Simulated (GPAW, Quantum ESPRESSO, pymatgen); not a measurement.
# How much do settings and programs move the PBE cell of Germanium?, part 2 of 2

The experiment: a structure determination of Germanium (doi:10.1107/S0021889875010965, 1975; from the Crystallography Open Database) gives coordinates of symmetry Fd-3m and, in the standard setting, a = 5.6578 Å, at 298.15 K. Of 2 other database entries left by a screen for date, conditions and known doubts (one for each paper, copies merged, outliers from papers on other subjects dropped), 2 agree within 0.3 % on the edges; their volumes differ by less than 0.1 %. The database also has entries of this formula in P4_32_12 and Cmce, which weren't examined. The calculations give a static lattice, without the thermal and zero-point expansion that the measured cell holds, so a cell somewhat smaller than measured can be the better one. Before PBE is judged against this, how far do numerical settings and the program move its result?

Plane-wave DFT relaxations.

So far. Step 5 (PBE, cutoff 408 eV): PBE, cutoff 408 eV: volume error -6.3 %, against +5.4 % for PBE; the edges move by 3.85 % at most.

## 6. PBE, k-mesh 13×13×13

Level of this step: DFT, PBE, plane waves, GBRV 1.5 ultrasoft potentials, scalar-relativistic, no spin, cell and ions relaxed at zero pressure, no thermal or zero-point expansion (Quantum ESPRESSO).

This run takes the base input with another k-mesh, to see whether the cell has converged in Brillouin-zone sampling.

pw.in

```
&control
  calculation = 'vc-relax'
  pseudo_dir = './'
  outdir = './tmp'
  disk_io = 'none'
  tstress = .true.
  tprnfor = .true.
  forc_conv_thr = 3.89e-04
  etot_conv_thr = 1.0e-4
  nstep = 60
/
&system
  ibrav = 0
  nat = 2
  ntyp = 1
  ecutwfc = 40
  ecutrho = 240
  occupations = 'smearing'
  smearing = 'fd'
  degauss = 0.00367
/
&electrons
  conv_thr = 1.0e-08
  mixing_beta = 0.4
  electron_maxstep = 120
/
&ions
/
&cell
  press_conv_thr = 0.15
/
ATOMIC_SPECIES
  Ge 72.630 ge_pbe_v1.4.uspp.F.UPF
CELL_PARAMETERS angstrom
  0.00000000 2.82891000 2.82891000
  2.82891000 0.00000000 2.82891000
  2.82891000 2.82891000 0.00000000
ATOMIC_POSITIONS crystal
  Ge 0.00000000 0.00000000 0.00000000
  Ge 0.25000000 0.25000000 0.25000000
K_POINTS automatic
  13 13 13 0 0 0
```

Command:

```
OMP_NUM_THREADS=1 mpirun -n 4 pw.x -nk 4 -in pw.in > pw.x.log
```

What it wrote:

```text
[banner, memory and clock lines left out]
Program PWSCF v.7.5 starts

          URL

     Message from routine setup:
     using ibrav=0 with symmetry is DISCOURAGED, use correct ibrav instead

     G-vector sticks info

     bravais-lattice index     =            0
     lattice parameter (alat)  =       7.5602  a.u.
     unit-cell volume          =     305.5512 (a.u.)^3
     number of atoms/cell      =            2
[...]
Total force =     0.000000     Total SCF correction =     0.000000

     Computing stress (Cartesian axis) and pressure

          total   stress  (Ry/bohr**3)                   (kbar)     P=        0.36
[...]
-0.00000000   0.00000247  -0.00000000           -0.00        0.36       -0.00
  -0.00000000  -0.00000000   0.00000247           -0.00       -0.00        0.36

     Message from routine punch:
     Nothing written, as per user request (disk_io='none')

     [... timings left out ...]
[key lines of the parts left out:]
!    total energy              =    -427.30126633 Ry
the Fermi energy is     7.7798 ev
convergence has been achieved in   9 iterations
```

Wall time 28 s (4 MPI ranks of Arm Neoverse V1, shared host); peak memory 0.3 GiB.

Conventional cell: a = 5.7584 Å (+1.78 %); volume 23.867 Å³ an atom.

PBE, k-mesh 13×13×13: volume error +5.4 %, against +5.4 % for PBE; the edges move by 0.00 % at most.

## 7. PBE (GPAW)

Another program, GPAW, with other potentials tests how much of the PBE result belongs to the implementation.

An ASE script drives it: GPAW 26.7.0, plane waves to 700 eV, k-mesh 10×10×10, Fermi–Dirac 0.05 eV, symmetry fixed, BFGS on atoms and cell to 0.01 eV/Å.

Command:

```
OMP_NUM_THREADS=1 mpirun -n 4 gpaw python run.py > run.log
```

What it wrote:

```text
Step     Time          Energy          fmax
BFGS:    0 --:--:--       -9.005394        0.554152
BFGS:    1 --:--:--       -9.017188        0.433393
BFGS:    2 --:--:--       -9.036705        0.024395
BFGS:    3 --:--:--       -9.036784        0.001489
converged: True
cell: [ 4.07747  4.07747  4.07747 60.      60.      60.     ]
pressure (GPa): 0.010
```

Hardware: 4 MPI ranks.

Conventional cell: a = 5.7664 Å (+1.92 %); volume 23.968 Å³ an atom.

PBE (GPAW): volume error +5.9 %, against +5.4 % for PBE; the edges move by 0.14 % at most.

## 8. PBE (QE, PseudoDojo)

Quantum ESPRESSO runs PBE again with another set of potentials, PseudoDojo 0.4.1 norm-conserving, and a cutoff of 1143 eV that wasn't tested.

pw.in: that of step 6 with these lines changed.

```diff
@@ -15,4 +15,4 @@
   ntyp = 1
-  ecutwfc = 40
-  ecutrho = 240
+  ecutwfc = 84
+  ecutrho = 336
   occupations = 'smearing'
@@ -32,3 +32,3 @@
 ATOMIC_SPECIES
-  Ge 72.630 ge_pbe_v1.4.uspp.F.UPF
+  Ge 72.630 Ge.upf
 CELL_PARAMETERS angstrom
@@ -41,2 +41,2 @@
 K_POINTS automatic
-  13 13 13 0 0 0
+  10 10 10 0 0 0
```

Command:

```
OMP_NUM_THREADS=1 mpirun -n 4 pw.x -nk 4 -in pw.in > pw.x.log
```

What it wrote:

```text
[banner, memory and clock lines left out]
Program PWSCF v.7.5 starts

          URL

     Message from routine setup:
     using ibrav=0 with symmetry is DISCOURAGED, use correct ibrav instead

     G-vector sticks info

     bravais-lattice index     =            0
     lattice parameter (alat)  =       7.5602  a.u.
     unit-cell volume          =     305.5512 (a.u.)^3
     number of atoms/cell      =            2
[...]
Total force =     0.000000     Total SCF correction =     0.000000

     Computing stress (Cartesian axis) and pressure

          total   stress  (Ry/bohr**3)                   (kbar)     P=       -0.02
[...]
0.00000000  -0.00000015   0.00000000            0.00       -0.02        0.00
   0.00000000   0.00000000  -0.00000015            0.00        0.00       -0.02

     Message from routine punch:
     Nothing written, as per user request (disk_io='none')

     [... timings left out ...]
[key lines of the parts left out:]
!    total energy              =    -357.28542514 Ry
the Fermi energy is     8.7447 ev
convergence has been achieved in  10 iterations
```

Run time: 78 s. Hardware: 4 MPI ranks; peak memory 0.33 GiB.

Conventional cell: a = 5.7643 Å (+1.88 %); volume 23.941 Å³ an atom.

PBE (QE, PseudoDojo): volume error +5.8 %, against +5.4 % for PBE; the edges move by 0.10 % at most.

## 9. Side by side

| run | Δa (%) | ΔV (%) | wall time |
| --- | --- | --- | --- |
| PBE | +1.78 | +5.4 | 18 s |
| PBE, k-mesh 5×5×5 | +1.95 | +6.0 | 8 s |
| PBE, cutoff 735 eV | +1.77 | +5.4 | 35 s |
| PBE, k-mesh 13×13×13 | +1.78 | +5.4 | 28 s |
| PBE (GPAW) | +1.92 | +5.9 | – |
| PBE (QE, PseudoDojo) | +1.88 | +5.8 | 78 s |

Quantum ESPRESSO times are on 4 MPI ranks of Arm Neoverse V1, shared host.

## 10. Results

```json
{"measured volume": "22.639 Å³ an atom", "PBE, base settings": "23.866 Å³ an atom (+5.4 %)", "range over the runs of the table": "+5.4 to +6.0 %"}
```

Among the runs of the table, settings and programs move the PBE volume by 0.5 points at most (PBE, k-mesh 5×5×5) and single edges by 0.17 %, against a volume error of +5.4 % in the base run. A denser mesh and a higher cutoff move no edge by more than 0.01 %. Across programs and their potentials the volume differs by +0.4 points (PBE (GPAW)) and +0.3 points (PBE (QE, PseudoDojo)); their own cutoffs and meshes weren't tested, so this compares set-ups and not programs. Thermal and zero-point motion add to the measured volume, from a few tenths of a percent in stiff or open networks to a few percent in soft salts, soft metals and crystals of the lightest elements. A static lattice lacks it, so the fair target lies below the measured volume, by an amount that wasn't calculated. The series held 12 more runs that this account leaves out, of which 2 used unsound settings on purpose. Their results may lie outside the ranges given here.

[Logs are printed without paths, hosts, clocks, repeated set-up lines and the standing remarks that a program may print on its own settings, such as how far it seeks lower states.]

[Hosts, paths, dates, database ids (printed as entryN), source tags and the programs' standing remarks are cut or masked in the printed files.]

[Quantum ESPRESSO's closing line is left out.]
